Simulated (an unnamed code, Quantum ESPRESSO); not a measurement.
# BaSi2 (P6/mmm): from the cell to the phonon bands, part 2 of 3

How does BaSi2 (P6/mmm) vibrate, and is this structure a minimum?

Quantum ESPRESSO 7.5; DFT LDA, scalar-relativistic, plane waves, PseudoDojo norm-conserving pseudopotentials.

So far. Step 2 (A first look): No gap opens on this mesh, so smearing is kept; the start stands at -5.0 GPa. Step 4 (Self-consistent run for the response): The cell stands at 0.027 GPa, close enough for phonons. The relaxed cell has a = 4.066, c = 4.957 Å (conventional setting).

**7. Linear response on the mesh**

Linear response treats each wavevector in the unit cell, with no supercell; the 2×2×2 mesh fixes the range of the force constants to be had. The change of the potential is kept for the electron-phonon matrix elements.

Input file ph.in:

```
phonons
 &inputph
    prefix='x',
    outdir='./tmp',
    fildyn='x.dyn',
    tr2_ph=1.0d-18,
    alpha_mix(1)=0.4,
    nmix_ph=8,
    ldisp=.true.,
    nq1=2,
    nq2=2,
    nq3=2,
    electron_phonon='interpolated',
    fildvscf='dvscf',
    el_ph_sigma=0.005,
    el_ph_nsigma=10,
 /
```

The run is started by

```
$ OMP_NUM_THREADS=1 mpirun -n 8 ph.x -nk 8 -in ph.in > ph.out
```

Numbers of over 12 decimals in the logs are rounded to 6 here.

The program printed:

```text
[banners, grids, parts of the stress and lines that vanish by symmetry left out]
[banner, memory and clock lines left out]
Program PHONON v.7.5

[...]
Exchange-correlation= PW
                           (   1   4   0   0   0   0   0)
[...]
(   4 q-points):
[...]
kinetic-energy cut-off    =      43.0000  Ry
     charge density cut-off    =     172.0000  Ry
     convergence threshold     =      1.0E-18
[...]
Exchange-correlation= PW
                           (   1   4   0   0   0   0   0)
[...]
q = (   0.0000000   0.0000000   0.0000000 )
     25 Sym.Ops. (with q -> -q+G )
     G cutoff =  257.1798  (  18153 G-vectors)     FFT grid: ( 36, 36, 40)
     number of k points=    56  Marzari-Vanderbilt smearing, width (Ry)=  0.0200
[...]
Mode symmetry, D_6h(6/mmm) point group:
[...]
Representation #   1 mode #   1
[...]
End of self-consistent calculation
     Convergence has been achieved
     Representation #   2 modes #   2   3
[...]
End of self-consistent calculation
     Convergence has been achieved
     Representation #   3 mode #   4
[...]
End of self-consistent calculation
     Convergence has been achieved
     Representation #   4 mode #   5
[...]
End of self-consistent calculation
     Convergence has been achieved
     Representation #   5 modes #   6   7
[...]
Convergence has been achieved
     Representation #   6 modes #   8   9
[...]
Convergence has been achieved
[...]
q = (    0.000000000   0.000000000   0.000000000 )
[...]
freq (    1) =      -2.776636 [THz] =     -92.618610 [cm-1]
     freq (    2) =       0.004594 [THz] =       0.153250 [cm-1]
     freq (    3) =       0.007571 [THz] =       0.252547 [cm-1]
     freq (    4) =       0.007571 [THz] =       0.252547 [cm-1]
     freq (    5) =       4.407553 [THz] =     147.020133 [cm-1]
     freq (    6) =       4.407553 [THz] =     147.020133 [cm-1]
     freq (    7) =       5.752130 [THz] =     191.870388 [cm-1]
     freq (    8) =      13.262807 [THz] =     442.399630 [cm-1]
     freq (    9) =      13.262807 [THz] =     442.399630 [cm-1]
[...]
Mode symmetry, D_6h(6/mmm) point group:
     freq (   1-   1) =        -92.6  [cm-1]   --> B_1g
     freq (   2-   2) =          0.2  [cm-1]   --> A_2u            I
     freq (   3-   4) =          0.3  [cm-1]   --> E_1u            I
     freq (   5-   6) =        147.0  [cm-1]   --> E_1u            I
     freq (   7-   7) =        191.9  [cm-1]   --> A_2u            I
     freq (   8-   9) =        442.4  [cm-1]   --> E_2g            R
[...]
lambda(    1)= -0.5042   gamma=   40.53 GHz
     lambda(    2)=  0.0000   gamma=    0.10 GHz
     lambda(    3)=  0.0000   gamma=    0.04 GHz
     lambda(    4)=  0.0000   gamma=    0.03 GHz
     lambda(    5)=  0.0057   gamma=    1.16 GHz
     lambda(    6)=  0.0063   gamma=    1.28 GHz
     lambda(    7)=  0.0113   gamma=    3.91 GHz
     lambda(    8)=  0.1146   gamma=  210.17 GHz
     lambda(    9)=  0.1157   gamma=  212.28 GHz
[...]
Mode symmetry, D_6h(6/mmm) point group:
[...]
Representation #   1 mode #   1
[...]
Convergence has been achieved
     Representation #   2 modes #   2   3
[...]
Convergence has been achieved
[...]
Convergence has been achieved
[...]
Convergence has been achieved
     Representation #   5 modes #   6   7
[...]
Convergence has been achieved
     Representation #   6 modes #   8   9
[...]
Convergence has been achieved
[...]
q = (    0.000000000   0.000000000  -0.410126025 )
[...]
freq (    1) =      -3.298324 [THz] =    -110.020237 [cm-1]
     freq (    2) =       2.637211 [THz] =      87.967891 [cm-1]
     freq (    3) =       2.637211 [THz] =      87.967891 [cm-1]
     freq (    4) =       2.998061 [THz] =     100.004560 [cm-1]
     freq (    5) =       3.729526 [THz] =     124.403605 [cm-1]
[...]
Mode symmetry, D_6h(6/mmm) point group:
     freq (   1-   1) =       -110.0  [cm-1]   --> B_2u
     freq (   2-   3) =         88.0  [cm-1]   --> E_1u
     freq (   4-   4) =        100.0  [cm-1]   --> A_2u
     freq (   5-   6) =        124.4  [cm-1]   --> E_1g
     freq (   7-   7) =        180.4  [cm-1]   --> A_1g
     freq (   8-   9) =        439.2  [cm-1]   --> E_2u
[...]
lambda(    1)= -0.2257   gamma=   25.60 GHz
     lambda(    2)=  0.0227   gamma=    1.65 GHz
     lambda(    3)=  0.0229   gamma=    1.66 GHz
     lambda(    4)=  0.0351   gamma=    3.29 GHz
     lambda(    5)=  0.0277   gamma=    4.01 GHz
[...]
Mode symmetry, D_2h (mmm)  point group:
[...]
Convergence has been achieved
[...]
Convergence has been achieved
[...]
q = (    0.000000000  -0.577350269   0.000000000 )
[...]
Mode symmetry, D_2h (mmm)  point group:
     freq (   1-   1) =        -68.6  [cm-1]   --> B_1u
     freq (   2-   2) =         93.5  [cm-1]   --> B_2u
     freq (   3-   3) =        105.2  [cm-1]   --> B_3u
     freq (   4-   4) =        116.2  [cm-1]   --> B_1u
     freq (   5-   5) =        130.6  [cm-1]   --> B_2g
     freq (   6-   6) =        151.5  [cm-1]   --> B_1g
     freq (   7-   7) =        290.6  [cm-1]   --> B_3u
     freq (   8-   8) =        341.1  [cm-1]   --> A_g
     freq (   9-   9) =        408.7  [cm-1]   --> B_2u
[...]
Mode symmetry, D_2h (mmm)  point group:
[...]
Convergence has been achieved
[...]
Convergence has been achieved
[...]
Convergence has been achieved
[...]
Convergence has been achieved
[...]
Convergence has been achieved
[...]
Convergence has been achieved
     Representation #   8 mode #   8
[...]
End of self-consistent calculation
     Convergence has been achieved
     Representation #   9 mode #   9
[...]
End of self-consistent calculation
     Convergence has been achieved
[...]
q = (    0.000000000  -0.577350269  -0.410126025 )
[...]
freq (    2) =       2.810835 [THz] =      93.759364 [cm-1]
     freq (    3) =       2.980383 [THz] =      99.414879 [cm-1]
     freq (    4) =       3.127114 [THz] =     104.309290 [cm-1]
     freq (    5) =       4.312780 [THz] =     143.858854 [cm-1]
     freq (    6) =       4.477673 [THz] =     149.359086 [cm-1]
     freq (    7) =       8.910199 [THz] =     297.212252 [cm-1]
     freq (    8) =       9.953003 [THz] =     331.996460 [cm-1]
     freq (    9) =      12.269169 [THz] =     409.255429 [cm-1]
[...]
Mode symmetry, D_2h (mmm)  point group:
     freq (   1-   1) =         89.3  [cm-1]   --> B_3u
     freq (   2-   2) =         93.8  [cm-1]   --> B_2u
     freq (   3-   3) =         99.4  [cm-1]   --> A_g
     freq (   4-   4) =        104.3  [cm-1]   --> B_1u
     freq (   5-   5) =        143.9  [cm-1]   --> B_3u
     freq (   6-   6) =        149.4  [cm-1]   --> A_u
     freq (   7-   7) =        297.2  [cm-1]   --> B_2g
     freq (   8-   8) =        332.0  [cm-1]   --> B_1u
     freq (   9-   9) =        409.3  [cm-1]   --> B_3g
[...]
lambda(    2)=  0.0234   gamma=    1.93 GHz
     lambda(    3)=  0.8301   gamma=   76.88 GHz
     lambda(    4)=  0.0323   gamma=    3.30 GHz
     lambda(    5)=  0.1939   gamma=   37.60 GHz
     lambda(    6)=  0.0188   gamma=    3.93 GHz
     lambda(    7)=  0.0429   gamma=   35.49 GHz
     lambda(    8)=  0.0509   gamma=   52.62 GHz
     lambda(    9)=  0.0503   gamma=   79.00 GHz
[...]
2   0.500000000   0.288675135   0.410126025
          3  -0.500000000   0.288675135   0.410126025


[key lines of the parts left out:]
the Fermi energy is     9.3575 ev
```

This step gave:

| Item | Value |
| --- | --- |
| largest acoustic frequency at the zone centre before the sum rule | 0.25 cm⁻¹ |
| highest optical zone-centre mode (no LO-TO term) | 442.4 cm⁻¹ |
| lowest optical zone-centre mode | -92.62 cm⁻¹ |
| lowest mode on the q mesh (acoustic ones at the zone centre apart) | -110.0 cm⁻¹ |

Frequencies (cm⁻¹) at each irreducible wavevector; negative means imaginary. Frequencies by wavevector:

| q (fractions) | star | mode 1 | mode 2 | mode 3 | mode 4 | mode 5 | mode 6 | mode 7 | mode 8 | mode 9 |
| --- | --- | --- | --- | --- | --- | --- | --- | --- | --- | --- |
| 0 0 0 | 1 | -92.62 | 0.15 | 0.25 | 0.25 | 147 | 147 | 191.9 | 442.4 | 442.4 |
| 0 0 -0.5 | 1 | -110 | 87.97 | 87.97 | 100 | 124.4 | 124.4 | 180.4 | 439.2 | 439.2 |
| 0 -0.5 0 | 3 | -68.63 | 93.49 | 105.2 | 116.2 | 130.6 | 151.5 | 290.6 | 341.1 | 408.7 |
| 0 -0.5 -0.5 | 3 | 89.34 | 93.76 | 99.41 | 104.3 | 143.9 | 149.4 | 297.2 | 332 | 409.3 |

Couplings of single modes at a Gaussian broadening of 0.02 Ry, as ph.x prints them; it sets λ to zero for modes under 20 cm⁻¹. Mode couplings:

| q (fractions) | mode | frequency (cm⁻¹) | λ | linewidth γ (GHz) |
| --- | --- | --- | --- | --- |
| 0 0 -0.5 | 2 | 87.97 | 0.0227 | 1.65 |
| 0 0 -0.5 | 3 | 87.97 | 0.0229 | 1.66 |
| 0 0 -0.5 | 4 | 100 | 0.0351 | 3.29 |
| 0 0 -0.5 | 5 | 124.4 | 0.0277 | 4.01 |
| 0 0 -0.5 | 6 | 124.4 | 0.0276 | 4.01 |
| 0 0 -0.5 | 7 | 180.4 | 0.034 | 10.38 |
| 0 0 -0.5 | 8 | 439.2 | 0.0523 | 94.56 |
| 0 0 -0.5 | 9 | 439.2 | 0.0527 | 95.32 |
| 0 -0.5 0 | 2 | 93.49 | 0.0361 | 2.96 |
| 0 -0.5 0 | 3 | 105.2 | 0.0485 | 5.03 |
| 0 -0.5 0 | 4 | 116.2 | 0.0673 | 8.52 |
| 0 -0.5 0 | 5 | 130.6 | 0.214 | 34.17 |
| 0 -0.5 0 | 6 | 151.5 | 0.0101 | 2.17 |
| 0 -0.5 0 | 7 | 290.6 | 0.0997 | 78.94 |
| 0 -0.5 0 | 8 | 341.1 | 0.113 | 123.3 |
| 0 -0.5 0 | 9 | 408.7 | 0.0465 | 72.77 |
| 0 -0.5 -0.5 | 1 | 89.34 | 0.1023 | 7.65 |
| 0 -0.5 -0.5 | 2 | 93.76 | 0.0234 | 1.93 |
| 0 -0.5 -0.5 | 3 | 99.41 | 0.8301 | 76.88 |
| 0 -0.5 -0.5 | 4 | 104.3 | 0.0323 | 3.3 |
| 0 -0.5 -0.5 | 5 | 143.9 | 0.1939 | 37.6 |
| 0 -0.5 -0.5 | 6 | 149.4 | 0.0188 | 3.93 |
| 0 -0.5 -0.5 | 7 | 297.2 | 0.0429 | 35.49 |
| 0 -0.5 -0.5 | 8 | 332 | 0.0509 | 52.62 |
| 0 -0.5 -0.5 | 9 | 409.3 | 0.0503 | 79 |

Optical modes; normalised displacements of the dynamical-matrix file. Modes at Γ, with each element's share of the kinetic energy (negative means imaginary):

| mode | frequency (cm⁻¹) | symmetry | Ba % | Si % |
| --- | --- | --- | --- | --- |
| 1 | -92.6 | B1g | 0 | 100 |
| 2 | 147.0 | E1u | 29 | 71 |
| 3 | 147.0 | E1u | 29 | 71 |
| 4 | 191.9 | A2u | 29 | 71 |
| 5 | 442.4 | E2g | 0 | 100 |
| 6 | 442.4 | E2g | 0 | 100 |

Displacements in mode 1 (-92.6 cm⁻¹), the largest set to 1:
```
Ba1  0.00  0.00  0.00
Si2  0.00  0.00  1.00
Si3  0.00  0.00 -1.00
```

Displacements in mode 2 (147.0 cm⁻¹), the largest set to 1:
```
Ba1  0.00 -0.41  0.00
Si2  0.00  1.00  0.00
Si3  0.00  1.00  0.00
```

The acoustic modes at Γ come out as far as 0.2 cm⁻¹ from zero, where they should vanish, a small numerical error. The lowest optical mode is imaginary, 93i cm⁻¹, an instability at this level and on this k mesh.

**8. Force constants in real space**

The dynamical matrices of the mesh are Fourier-transformed to force constants in real space.

Input file q2r.in:

```
 &input
    fildyn='x.dyn',
    zasr='crystal',
    flfrc='x.fc',
    la2F=.true.,
 /
```

The run is started by

```
$ q2r.x < q2r.in > q2r.out
```

The program printed:

```text
[banners, grids, parts of the stress and lines that vanish by symmetry left out]
[banner, memory and clock lines left out]
Program Q2R v.7.5

  reading grid info from file x.dyn0

  reading force constants from file x.dyn1
  Dielectric Tensor not found
  nqs=            1
 q=   0.00000000  0.00000000  0.00000000
  reading force constants from file x.dyn2
  nqs=            1
 q=   0.00000000  0.00000000 -0.41012603
  reading force constants from file x.dyn3
  nqs=            3
[...]
reading force constants from file x.dyn4
  nqs=            3
[...]
q=   0.50000000  0.28867514  0.41012603
 q=  -0.50000000  0.28867514  0.41012603

      q-space grid ok, #points =    8

      fft-check success (sum of imaginary terms < 10^-12)

   Preparing gamma for a2F

 Broadening =      0.005
      q-space grid ok, #points =    8

      fft-check success (sum of imaginary terms < 10^-12)

 Broadening =      0.010
[...]
Broadening =      0.045
      q-space grid ok, #points =    8

      fft-check success (sum of imaginary terms < 10^-12)

 Broadening =      0.050
      q-space grid ok, #points =    8

      fft-check success (sum of imaginary terms < 10^-12)
```

**9. Dispersion**

From the force constants any wavevector is cheap; points of the mesh come back as solved, but for the sum rule and, in polar crystals, the LO-TO term at Γ; the rest is interpolation.

Input file matdyn.in:

```
 &input
    asr='crystal',
    flfrc='x.fc',
    flfrq='x.freq',
    flvec='x.modes',
    q_in_band_form=.true.,
    q_in_cryst_coord=.true.,
 /
12
  0.0000000   0.0000000   0.0000000  12  ! GAMMA
  0.5000000   0.0000000   0.0000000  12  ! M
  0.3333333   0.3333333   0.0000000  12  ! K
  0.0000000   0.0000000   0.0000000  12  ! GAMMA
  0.0000000   0.0000000   0.5000000  12  ! A
  0.5000000   0.0000000   0.5000000  12  ! L
  0.3333333   0.3333333   0.5000000  12  ! H
  0.0000000   0.0000000   0.5000000   1  ! A
  0.5000000   0.0000000   0.5000000  12  ! L
  0.5000000   0.0000000   0.0000000   1  ! M
  0.3333333   0.3333333   0.5000000  12  ! H
  0.3333333   0.3333333   0.0000000   1  ! K
```

The run is started by

```
$ matdyn.x -in matdyn.in > matdyn.out
```

The program printed:

```text
[banner, memory and clock lines left out]
Program MATDYN v.7.5

 mass for atomic type   1 not given; uses mass from file x.fc
 mass for atomic type   2 not given; uses mass from file x.fc
 Norm of the difference between old and new effective charges:    0.000000

 Norm of the difference between old and new force-constants:   4.10787e-07

     Message from routine matdyn:
     Z* not found in file x.fc, TO-LO splitting at q=0 will be absent!
     Message from routine matdyn:
     Z* not found in file x.fc, TO-LO splitting at q=0 will be absent!

Note: The following floating-point exceptions are signalling: IEEE_UNDERFLOW_FLAG
```

Read from the output:

- lowest frequency on the path: -110.0 cm⁻¹

Matdyn.x, sum rule crystal. Phonon branches along the path, in cm⁻¹:

| point | branch 1 | branch 2 | branch 3 | branch 4 | branch 5 | branch 6 | branch 7 | branch 8 | branch 9 |
| --- | --- | --- | --- | --- | --- | --- | --- | --- | --- |
| Γ | -93 | 0 | 0 | 0 | 147 | 147 | 192 | 442 | 442 |
| halfway | -85 | 62 | 69 | 90 | 146 | 174 | 199 | 409 | 426 |
| M | -69 | 94 | 105 | 116 | 131 | 152 | 291 | 341 | 409 |
| halfway | -38 | 96 | 104 | 115 | 118 | 163 | 293 | 334 | 406 |
| K | 81 | 81 | 102 | 102 | 111 | 175 | 311 | 311 | 403 |
| halfway | -79 | 68 | 78 | 94 | 150 | 168 | 213 | 398 | 422 |
| Γ | -93 | 0 | 0 | 0 | 147 | 147 | 192 | 442 | 442 |
| halfway | -102 | 56 | 56 | 68 | 139 | 139 | 187 | 441 | 441 |
| A | -110 | 88 | 88 | 100 | 124 | 124 | 180 | 439 | 439 |
| halfway | -56 | 91 | 94 | 100 | 136 | 166 | 196 | 407 | 425 |
| L | 89 | 94 | 99 | 104 | 144 | 149 | 297 | 332 | 409 |
| halfway | 87 | 89 | 105 | 112 | 141 | 166 | 296 | 328 | 404 |
| H | 87 | 87 | 106 | 130 | 130 | 183 | 310 | 310 | 399 |
| halfway | -30 | 94 | 94 | 101 | 144 | 163 | 210 | 397 | 420 |
| A | -110 | 88 | 88 | 100 | 124 | 124 | 180 | 439 | 439 |
| jump to L | 89 | 94 | 99 | 104 | 144 | 149 | 297 | 332 | 409 |
| halfway | 45 | 94 | 96 | 113 | 138 | 150 | 294 | 337 | 409 |
| M | -69 | 94 | 105 | 116 | 131 | 152 | 291 | 341 | 409 |
| jump to H | 87 | 87 | 106 | 130 | 130 | 183 | 310 | 310 | 399 |
| halfway | 86 | 86 | 108 | 115 | 115 | 179 | 311 | 311 | 401 |
| K | 81 | 81 | 102 | 102 | 111 | 175 | 311 | 311 | 403 |

The phonon branches as a text plot (rows in cm⁻¹):

```
    431 |*****           **************           *****
    408 |   **************           * ************    **********
    385 |               *             **         *
    362 |     *       **                *       *
    339 |      ****                      ***   *       *****
    316 |          ***                      ***             *****
    293 |      ***** *                   **** **       *****
    270 |             *                 *
    247 |     *        *                        *
    224 |    *          *             **         *
    201 |** *            * ****                   *
    178 |  ***     ***   **    *******      ****   ****     *****
    155 |**********   *********     * ******    *** *  *****
    132 |      ***    *        *********   *****   ***********
    109 |     ***********         *******************************
     86 |   ******* *******     *********************************
     63 |  ***       *   **    **               *       *
     40 | **       *      **  **       *         *
     17 |**                ***                           *
     -6 |
    -29 |         *   *               *           *
    -52 |        *     *                                  *
    -75 |   *****       **           *             *       *
    -98 |***              ***********               ***
         Γ      M   K        Γ    A      L    H      A|L  M|H   K
```

Lowest modes at the softest wavevector of the mesh; phase exp(i q.(R + tau)). Modes at q = (0.000, 0.000, 0.500), with each element's share of the kinetic energy (negative means imaginary):

| mode | frequency (cm⁻¹) | Ba % | Si % |
| --- | --- | --- | --- |
| 1 | -110.0 | 0 | 100 |
| 2 | 88.0 | 100 | 0 |
| 3 | 88.0 | 100 | 0 |
| 4 | 100.0 | 100 | 0 |
| 5 | 124.4 | 0 | 100 |
| 6 | 124.4 | 0 | 100 |

Displacements in mode 1 (-110.0 cm⁻¹), the largest set to 1, in the home cell:
```
Ba1  0.00  0.00  0.00
Si2  0.00  0.00 -1.00
Si3  0.00  0.00  1.00
```

Displacements in mode 6 (124.4 cm⁻¹), the largest set to 1, in the home cell:
```
Ba1 0.00 0.00 0.00
Si2 0.00 1.00 0.00
Si3 0.00 1.00 0.00
```

Force constants by pair (phonopy on the run's constants); pairs near half the supercell's span include their periodic images. Pair force constants, by row:

| atom | neighbour | distance (Å) | third of the trace (eV/Å²) | along the pair's line (eV/Å²) |
| --- | --- | --- | --- | --- |
| Ba1 | itself | 0 | 5.038 | – |
| Ba1 | Si | 3.414 | -0.2818 | -0.6369 |
| Ba1 | Ba | 4.066 | -0.3127 | -0.6937 |
| Ba1 | Ba | 4.957 | 0.0112 | 0.2105 |
| Ba1 | Si | 5.309 | -0.1325 | -0.1475 |
| Ba1 | Ba | 6.411 | -0.0666 | -0.0424 |
| Si2 | itself | 0 | 7.176 | – |
| Si2 | Si | 2.347 | -1.816 | -5.282 |
| Si2 | Ba | 3.414 | -0.2818 | -0.6369 |
| Si2 | Si | 4.066 | 0.1232 | 0.0707 |
| Si2 | Si | 4.695 | -0.0284 | -0.0287 |
| Si2 | Si | 4.957 | -0.0656 | -0.281 |
| Si2 | Ba | 5.309 | -0.1325 | -0.1475 |
| Si2 | Si | 5.484 | 0.0188 | 0.0078 |
| Si2 | Si | 6.411 | 0.0292 | 0.0388 |
| Si3 | itself | 0 | 7.176 | – |
| Si3 | Si | 2.347 | -1.816 | -5.282 |
| Si3 | Ba | 3.414 | -0.2818 | -0.6369 |
| Si3 | Si | 4.066 | 0.1232 | 0.0707 |
| Si3 | Si | 4.695 | -0.0284 | -0.0287 |
| Si3 | Si | 4.957 | -0.0656 | -0.281 |
| Si3 | Ba | 5.309 | -0.1325 | -0.1475 |
| Si3 | Si | 5.484 | 0.0188 | 0.0078 |
| Si3 | Si | 6.411 | 0.0292 | 0.0388 |

Mode patterns, pair constants, displacements and means over the zone were worked out by phonopy from the force constants of q2r.x.

The path dips to 110i cm⁻¹.

(Continued in part 3 of 3.)

[Host names and launcher messages were left out of these logs when they were recorded.]

[Logs are printed without paths, hosts, clocks, repeated set-up lines and the standing remarks that a program may print on its own settings, such as how far it seeks lower states.]

[Hosts, paths, dates, database ids (printed as entryN), source tags and the programs' standing remarks are cut or masked in the printed files.]
